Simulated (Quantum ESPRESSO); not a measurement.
# Angle-resolved view of the (001) face of hcp Mg (6-atom slab), part 2 of 3

Aim: the bands that angle-resolved photoemission would see on the (001) face of hcp Mg (6-atom slab), and the vacuum level.

From the literature, measured:
- Work function, clean Mg(0001) work function: 3.84 eV (clean Mg surface, quoted literature value; literature value quoted for comparison; surface orientation of the measured sample not stated explicitly). Quoted in “O adsorption and incipient oxidation of the Mg(0001) surface”, 2003, arxiv:cond-mat/0307038.
- Relaxation, expansion of first interlayer distance relative to bulk spacing: 1.7 % (clean Mg(0001), quoted literature value; literature value quoted for comparison; temperature not stated). Quoted in “O adsorption and incipient oxidation of the Mg(0001) surface”, 2003, arxiv:cond-mat/0307038.

Quantum ESPRESSO 7.5; DFT, PBEsol, plane waves, ultrasoft GBRV pseudopotentials, scalar-relativistic.

So far: Starting point; Relaxing the atoms.

## (3) Self-consistent run

The self-consistent run comes first.

The input, scf.in:

```
&control
  calculation = 'scf'
  prefix = 'pes'
  outdir = './tmp'
  pseudo_dir = './pp'
  tprnfor = .true.
/
&system
  ibrav = 0
  nat = 6
  ntyp = 1
  ecutwfc = 40.0
  ecutrho = 200.0
  occupations = 'smearing'
  nbnd = 39
  smearing = 'fd'
  degauss = 0.00367
/
&electrons
  conv_thr = 3.6e-08
  mixing_beta = 0.3
  electron_maxstep = 120
  mixing_mode = 'local-TF'
/
ATOMIC_SPECIES
Mg 24.3050 mg_pbesol_v1.4.uspp.F.UPF
CELL_PARAMETERS angstrom
 3.208999910 0.000000000 0.000000000
 1.604499960 2.779074150 0.000000000
 0.000000000 0.000000000 27.028539840
ATOMIC_POSITIONS crystal
Mg 0.000000000 0.000000000 0.738634010
Mg 0.666666670 0.666666670 0.642248230
Mg 0.000000000 0.000000000 0.548202900
Mg 0.666666670 0.666666670 0.451797100
Mg 0.000000000 0.000000000 0.357751770
Mg 0.666666670 0.666666670 0.261365990
K_POINTS automatic
12 12 1 0 0 0
```

On the command line:

```
$ OMP_NUM_THREADS=1 mpirun -n 4 pw.x -nk 4 -in scf.in > scf.out
```

The program printed:

```text
[banner, memory and clock lines left out]
Program PWSCF v.7.5 starts

          URL

     Message from routine setup:
     using ibrav=0 with symmetry is DISCOURAGED, use correct ibrav instead

     G-vector sticks info

     bravais-lattice index     =            0
     lattice parameter (alat)  =       6.0641  a.u.
     unit-cell volume          =    1626.6309 (a.u.)^3
     number of atoms/cell      =            6
     number of atomic types    =            1
     number of electrons       =        60.00
     number of Kohn-Sham states=           39
     kinetic-energy cutoff     =      40.0000  Ry
     charge density cutoff     =     200.0000  Ry
     scf convergence threshold =      3.6E-08
     mixing beta               =       0.3000
     number of iterations used =            8  local-TF  mixing
     Exchange-correlation= SLA  PW   PSX  PSC
                           (   1   4  10   8   0   0   0)

     celldm(1)=   6.064131  celldm(2)=   0.000000  celldm(3)=   0.000000
     celldm(4)=   0.000000  celldm(5)=   0.000000  celldm(6)=   0.000000

     crystal axes: (cart. coord. in units of alat)
               a(1) = (   1.000000   0.000000   0.000000 )
               a(2) = (   0.500000   0.866025   0.000000 )
               a(3) = (   0.000000   0.000000   8.422730 )

     reciprocal axes: (cart. coord. in units 2 pi/alat)
               b(1) = (  1.000000 -0.577351  0.000000 )
               b(2) = (  0.000000  1.154701  0.000000 )
               b(3) = (  0.000000  0.000000  0.118726 )

     PseudoPot. # 1 for Mg read from file:
     ./pp/mg_pbesol_v1.4.uspp.F.UPF
     Pseudo is Ultrasoft, Zval = 10.0
     Generated by new atomic code, or converted to UPF format
     Using radial grid of  821 points,  7 beta functions with:
                l(1) =   0
                l(2) =   0
                l(3) =   0
                l(4) =   1
                l(5) =   1
                l(6) =   2
                l(7) =   2
     Q(r) pseudized with  8 coefficients,  rinner =    1.200   1.200   1.200
                                                       1.200   1.200

     atomic species   valence    mass     pseudopotential
     Mg               10.00    24.30500     Mg( 1.00)

     12 Sym. Ops., with inversion, found ( 6 have fractional translation)

   Cartesian axes

     site n.     atom                  positions (alat units)
         1        Mg     tau(   1) = (   0.0000000   0.0000000   6.2213148  )
         2        Mg     tau(   2) = (   1.0000000   0.5773500   5.4094834  )
         3        Mg     tau(   3) = (   0.0000000   0.0000000   4.6173650  )
         4        Mg     tau(   4) = (   1.0000000   0.5773500   3.8053650  )
         5        Mg     tau(   5) = (   0.0000000   0.0000000   3.0132466  )
         6        Mg     tau(   6) = (   1.0000000   0.5773500   2.2014152  )

     number of k points=    19  Fermi-Dirac smearing, width (Ry)=  0.0037
                       cart. coord. in units 2pi/alat
        k(    1) = (   0.0000000   0.0000000   0.0000000), wk =   0.0138889
        k(    2) = (   0.0000000   0.0962251   0.0000000), wk =   0.0833333
        k(    3) = (   0.0000000   0.1924502   0.0000000), wk =   0.0833333
        k(    4) = (   0.0000000   0.2886753   0.0000000), wk =   0.0833333
        k(    5) = (   0.0000000   0.3849004   0.0000000), wk =   0.0833333
        k(    6) = (   0.0000000   0.4811254   0.0000000), wk =   0.0833333
        k(    7) = (   0.0000000  -0.5773505   0.0000000), wk =   0.0416667
        k(    8) = (   0.0833333   0.1443376   0.0000000), wk =   0.0833333
        k(    9) = (   0.0833333   0.2405627   0.0000000), wk =   0.1666667
        k(   10) = (   0.0833333   0.3367878   0.0000000), wk =   0.1666667
        k(   11) = (   0.0833333   0.4330129   0.0000000), wk =   0.1666667
        k(   12) = (   0.0833333  -0.6254631   0.0000000), wk =   0.1666667
        k(   13) = (   0.1666667   0.2886753   0.0000000), wk =   0.0833333
        k(   14) = (   0.1666667   0.3849004   0.0000000), wk =   0.1666667
        k(   15) = (   0.1666667  -0.6735756   0.0000000), wk =   0.1666667
        k(   16) = (   0.1666667  -0.5773505   0.0000000), wk =   0.0833333
        k(   17) = (   0.2500000  -0.7216882   0.0000000), wk =   0.0833333
        k(   18) = (   0.2500000  -0.6254631   0.0000000), wk =   0.1666667
        k(   19) = (   0.3333333  -0.5773505   0.0000000), wk =   0.0277778

     Dense  grid:    77827 G-vectors     FFT dimensions: (  27,  27, 240)

     Smooth grid:    55537 G-vectors     FFT dimensions: (  27,  27, 216)

     Initial potential from superposition of free atoms

     starting charge      58.1986, renormalised to      60.0000

     negative rho (up, down):  5.050E-04 0.000E+00
     Starting wfcs are   30 randomized atomic wfcs +    9 random wfcs

     per-process dynamical memory:    74.7 Mb

     Self-consistent Calculation

     iteration #  1     ecut=    40.00 Ry     beta= 0.30
     Davidson diagonalization with overlap
     ethr =  1.00E-02,  avg # of iterations =  8.0

     negative rho (up, down):  7.757E-04 0.000E+00

     total energy              =    -750.95152125 Ry
     estimated scf accuracy    <       0.91367547 Ry

     iteration #  2     ecut=    40.00 Ry     beta= 0.30
     Davidson diagonalization with overlap
     ethr =  1.52E-03,  avg # of iterations =  1.0

     negative rho (up, down):  3.946E-03 0.000E+00

     total energy              =    -750.57713178 Ry
     estimated scf accuracy    <       0.54880279 Ry

     iteration #  3     ecut=    40.00 Ry     beta= 0.30
     Davidson diagonalization with overlap
     ethr =  9.15E-04,  avg # of iterations =  2.0

     negative rho (up, down):  7.779E-03 0.000E+00

     total energy              =    -750.64937702 Ry
     estimated scf accuracy    <       0.04022305 Ry

     iteration #  4     ecut=    40.00 Ry     beta= 0.30
     Davidson diagonalization with overlap
     ethr =  6.70E-05,  avg # of iterations =  3.8

     negative rho (up, down):  9.885E-03 0.000E+00

     total energy              =    -750.64936419 Ry
     estimated scf accuracy    <       0.00740950 Ry

     iteration #  5     ecut=    40.00 Ry     beta= 0.30
     Davidson diagonalization with overlap
     ethr =  1.23E-05,  avg # of iterations =  4.7

     negative rho (up, down):  9.260E-03 0.000E+00

     total energy              =    -750.64999051 Ry
     estimated scf accuracy    <       0.00095666 Ry

     iteration #  6     ecut=    40.00 Ry     beta= 0.30
     Davidson diagonalization with overlap
     ethr =  1.59E-06,  avg # of iterations =  4.5

     negative rho (up, down):  7.601E-03 0.000E+00

     total energy              =    -750.64991121 Ry
     estimated scf accuracy    <       0.00052098 Ry

     iteration #  7     ecut=    40.00 Ry     beta= 0.30
     Davidson diagonalization with overlap
     ethr =  8.68E-07,  avg # of iterations =  3.6

     negative rho (up, down):  3.021E-03 0.000E+00

     total energy              =    -750.64963442 Ry
     estimated scf accuracy    <       0.00033445 Ry

     iteration #  8     ecut=    40.00 Ry     beta= 0.30
     Davidson diagonalization with overlap
     ethr =  5.57E-07,  avg # of iterations =  5.1

     negative rho (up, down):  1.501E-03 0.000E+00

     total energy              =    -750.64969940 Ry
     estimated scf accuracy    <       0.00004459 Ry

     iteration #  9     ecut=    40.00 Ry     beta= 0.30
     Davidson diagonalization with overlap
     ethr =  7.43E-08,  avg # of iterations =  3.4

     negative rho (up, down):  1.765E-04 0.000E+00

     total energy              =    -750.64965410 Ry
     estimated scf accuracy    <       0.00003590 Ry

     iteration # 10     ecut=    40.00 Ry     beta= 0.30
     Davidson diagonalization with overlap
     ethr =  5.98E-08,  avg # of iterations =  4.6

     negative rho (up, down):  2.693E-05 0.000E+00

     total energy              =    -750.64966371 Ry
     estimated scf accuracy    <       0.00000058 Ry

     iteration # 11     ecut=    40.00 Ry     beta= 0.30
     Davidson diagonalization with overlap
     ethr =  9.60E-10,  avg # of iterations =  2.5

     negative rho (up, down):  2.396E-05 0.000E+00

     total energy              =    -750.64966362 Ry
     estimated scf accuracy    <       0.00000021 Ry

     iteration # 12     ecut=    40.00 Ry     beta= 0.30
     Davidson diagonalization with overlap
     ethr =  3.42E-10,  avg # of iterations =  2.0

     negative rho (up, down):  2.133E-05 0.000E+00

     End of self-consistent calculation

          k = 0.0000 0.0000 0.0000 (  6835 PWs)   bands (ev):

   -74.3951 -74.3951 -74.1496 -74.1481 -74.1334 -74.1334 -41.3770 -41.3770
   -41.3300 -41.3299 -41.3299 -41.3299 -41.1216 -41.1101 -41.0996 -41.0995
   -41.0972 -41.0972 -41.0953 -41.0913 -41.0805 -41.0805 -41.0805 -41.0805
    -5.2524  -4.8522  -4.1762  -3.3251  -2.1777  -0.8176   0.3713   2.0906
     3.5482   4.7277   5.0856   6.4757   6.5370   8.7160   8.7876

          k = 0.0000 0.0962 0.0000 (  6911 PWs)   bands (ev):

   -74.3950 -74.3950 -74.1494 -74.1480 -74.1333 -74.1333 -41.3768 -41.3768
   -41.3315 -41.3315 -41.3303 -41.3303 -41.1211 -41.1101 -41.1008 -41.1000
   -41.0994 -41.0975 -41.0946 -41.0915 -41.0820 -41.0820 -41.0809 -41.0809
    -5.1166  -4.7170  -4.0417  -3.1916  -2.0454  -0.6858   0.4969   2.2174
     3.6745   4.8555   5.2172   6.5991   6.6620   8.8218   8.8949

          k = 0.0000 0.1925 0.0000 (  6923 PWs)   bands (ev):

   -74.3947 -74.3947 -74.1490 -74.1478 -74.1330 -74.1330 -41.3763 -41.3763
   -41.3356 -41.3356 -41.3313 -41.3313 -41.1196 -41.1108 -41.1042 -41.1034
   -41.1012 -41.0985 -41.0941 -41.0923 -41.0860 -41.0857 -41.0819 -41.0819
    -4.7107  -4.3125  -3.6397  -2.7925  -1.6499  -0.2926   0.8736   2.5933
     4.0466   5.2324   5.6081   6.9469   7.0163   7.6985   8.0507

          k = 0.0000 0.2887 0.0000 (  6939 PWs)   bands (ev):

   -74.3942 -74.3942 -74.1485 -74.1474 -74.1325 -74.1325 -41.3756 -41.3756
   -41.3412 -41.3412 -41.3328 -41.3328 -41.1178 -41.1141 -41.1098 -41.1052
   -41.1028 -41.0998 -41.0942 -41.0940 -41.0912 -41.0900 -41.0833 -41.0833
    -4.0383  -3.6427  -2.9738  -2.1319  -0.9960   0.3542   1.5013   3.1874
     4.5816   5.3943   5.7374   5.7636   6.2640   6.4181   6.9901

          k = 0.0000 0.3849 0.0000 (  6962 PWs)   bands (ev):

[...]
3.4812   4.1244   4.3012   4.9198   5.6102   6.1000   6.8618

          k = 0.0000 0.4811 0.0000 (  6962 PWs)   bands (ev):

[...]
2.5604   3.0709   3.5072   4.1731   5.2263   5.5846   6.5536

          k = 0.0000-0.5774 0.0000 (  6976 PWs)   bands (ev):

[...]
2.4805   2.6055   3.7794   3.9802   4.7914   5.0416   6.5846

          k = 0.0833 0.1443 0.0000 (  6930 PWs)   bands (ev):

[...]
3.9242   5.1085   5.4789   6.8394   6.9060   8.8526   8.9509

          k = 0.0833 0.2406 0.0000 (  6927 PWs)   bands (ev):

[...]
4.4020   5.5912   5.9844   6.5941   6.9269   7.1496   7.3735

          k = 0.0833 0.3368 0.0000 (  6921 PWs)   bands (ev):

[...]
4.4644   4.5384   5.1910   5.3873   5.9611   6.4950   6.8048

          k = 0.0833 0.4330 0.0000 (  6950 PWs)   bands (ev):

[...]
3.0186   3.2711   4.0469   4.8067   5.1152   6.1443   6.2430

          k = 0.0833-0.6255 0.0000 (  6958 PWs)   bands (ev):

[...]
2.3202   3.2563   3.3963   4.2785   4.7041   5.7688   5.8805

          k = 0.1667 0.2887 0.0000 (  6914 PWs)   bands (ev):

[...]
4.8938   5.5358   5.8719   5.9294   6.1201   6.2370   6.4093

          k = 0.1667 0.3849 0.0000 (  6949 PWs)   bands (ev):

[...]
3.8434   4.4163   4.4630   5.1276   5.1710   5.3788   5.9933

          k = 0.1667-0.6736 0.0000 (  6975 PWs)   bands (ev):

[...]
2.8910   3.4144   3.8791   4.3519   4.4960   5.2312   5.5648

          k = 0.1667-0.5774 0.0000 (  6974 PWs)   bands (ev):

[...]
2.8573   2.9108   3.8775   4.1459   4.9016   5.0044   5.2819

          k = 0.2500-0.7217 0.0000 (  6982 PWs)   bands (ev):

[...]
3.4062   3.4217   3.7749   3.8542   3.9753   4.9131   5.1121

          k = 0.2500-0.6255 0.0000 (  7016 PWs)   bands (ev):

   -74.3932 -74.3932 -74.1470 -74.1467 -74.1315 -74.1315 -41.3739 -41.3739
   -41.3484 -41.3484 -41.3421 -41.3421 -41.1200 -41.1189 -41.1139 -41.1105
   -41.1086 -41.1067 -41.0977 -41.0970 -41.0947 -41.0942 -41.0920 -41.0919
    -0.3707   0.0058   0.6329   1.1240   1.3754   1.4716   2.2887   2.5281
     2.5695   2.9523   3.2143   3.9870   4.1745   4.3234   4.7127

          k = 0.3333-0.5774 0.0000 (  7026 PWs)   bands (ev):

   -74.3931 -74.3931 -74.1468 -74.1468 -74.1314 -74.1314 -41.3738 -41.3738
   -41.3458 -41.3458 -41.3457 -41.3457 -41.1177 -41.1177 -41.1169 -41.1125
   -41.1075 -41.1075 -41.0962 -41.0961 -41.0949 -41.0949 -41.0939 -41.0939
     1.0064   1.0193   1.0193   1.3530   1.3530   1.3691   1.9054   1.9054
     1.9864   2.7583   3.3813   3.3813   3.8246   4.3348   4.3348

     the Fermi energy is     1.4943 ev

!    total energy              =    -750.64966356 Ry
     estimated scf accuracy    <       0.00000001 Ry
     smearing contrib. (-TS)   =      -0.00219593 Ry
     internal energy E=F+TS    =    -750.64746764 Ry

     The total energy is F=E-TS. E is the sum of the following terms:
     one-electron contribution =   -2910.75005092 Ry
     hartree contribution      =    1432.69416571 Ry
     xc contribution           =     -99.43413710 Ry
     ewald contribution        =     826.84255467 Ry

     convergence has been achieved in  12 iterations

     Forces acting on atoms (cartesian axes, Ry/au):

     atom    1 type  1   force =     0.00000000    0.00000000   -0.00091489
     atom    2 type  1   force =     0.00000000    0.00000000    0.00073794
     atom    3 type  1   force =     0.00000000    0.00000000   -0.00321797
     atom    4 type  1   force =     0.00000000    0.00000000    0.00321797
     atom    5 type  1   force =     0.00000000    0.00000000   -0.00073794
     atom    6 type  1   force =     0.00000000    0.00000000    0.00091489

     Total force =     0.004845     Total SCF correction =     0.000170

     XML data file, charge density, pseudopotentials, collected wavefunctions

                                        0.00s GPU  (     305 calls)
```

Wall time 38 s (4 MPI ranks of Arm Neoverse V2, shared host); 2.6 min of CPU time.

## (4) Planar potential and vacuum level

pp.x writes the bare plus Hartree potential and average.x takes its planar mean, whose flat part in the vacuum is the vacuum level.

The input, pp.in:

```
&inputpp
  prefix = 'pes'
  outdir = './tmp'
  filplot = 'v.dat'
  plot_num = 11
/
```

The input, average.in:

```
1
v.dat
1.0
400
3
3.779
```

On the command line:

```
$ OMP_NUM_THREADS=1 pp.x -in pp.in > pp.out
$ OMP_NUM_THREADS=1 average.x < average.in > average.out
```

The program printed:

```text
[banner, memory and clock lines left out]
Program POST-PROC v.7.5 starts

          URL

     ./tmp/pes.save/

     IMPORTANT: XC functional enforced from input :
     Exchange-correlation= PBESOL
                           (   1   4  10   8   0   0   0)
     Any further DFT definition will be discarded
     Please, verify this is what you really want

     G-vector sticks info

     negative rho (up, down):  2.133E-05 0.000E+00

     Calling punch_plot, plot_num =  11
     Writing data to file  v.dat
     Message from routine chdens:
     namelist plot not found or invalid, exiting
```

Elapsed: 1.6 s, on 1 MPI rank.

Numbers from this step:

```
work function, upper face : 3.768 eV
work function, lower face : 3.768 eV
```

The planar mean, electrostatic potential oscillates, so the rows of the table below give means over windows of 2.57 Å about each position, cut where the curve ends. Its maxima inside the range that stand out by 2 % of the span (Å: eV): 8.4: 1.03, 10.9: 0.884, 13.5: 1.08, 16.1: 0.884, 18.6: 1.03. Its minima: 7.0: -10.9, 9.7: -10.9, 12.2: -10.9, 14.8: -10.9, 17.4: -10.9, 20.0: -10.9.

From the Fermi level. The planar mean, electrostatic potential by z; means over each step:

z (Å), planar mean, electrostatic potential (eV) and a bar from the least value:
```
     1.28        3.8 ##############################
     3.85        3.7 ##############################
     6.42       -3.1 ###
     8.99       -3.7 #
    11.56       -3.9 
    14.13       -3.7 #
    16.70       -3.8 
    19.27       -3.8 
    21.84        2.3 ########################
    24.41        3.8 ##############################
```

(Continued in part 3 of 3.)

[Logs are printed without paths, hosts, clocks, repeated set-up lines and the standing remarks that a program may print on its own settings, such as how far it seeks lower states.]

[Hosts, paths, dates, database ids (printed as entryN), source tags and the programs' standing remarks are cut or masked in the printed files.]

[Maps of the electrostatic potential energy from the unnamed code leave out the sawtooth potential of an applied field or a dipole correction, so their vacuum need not be flat; work functions include it.]
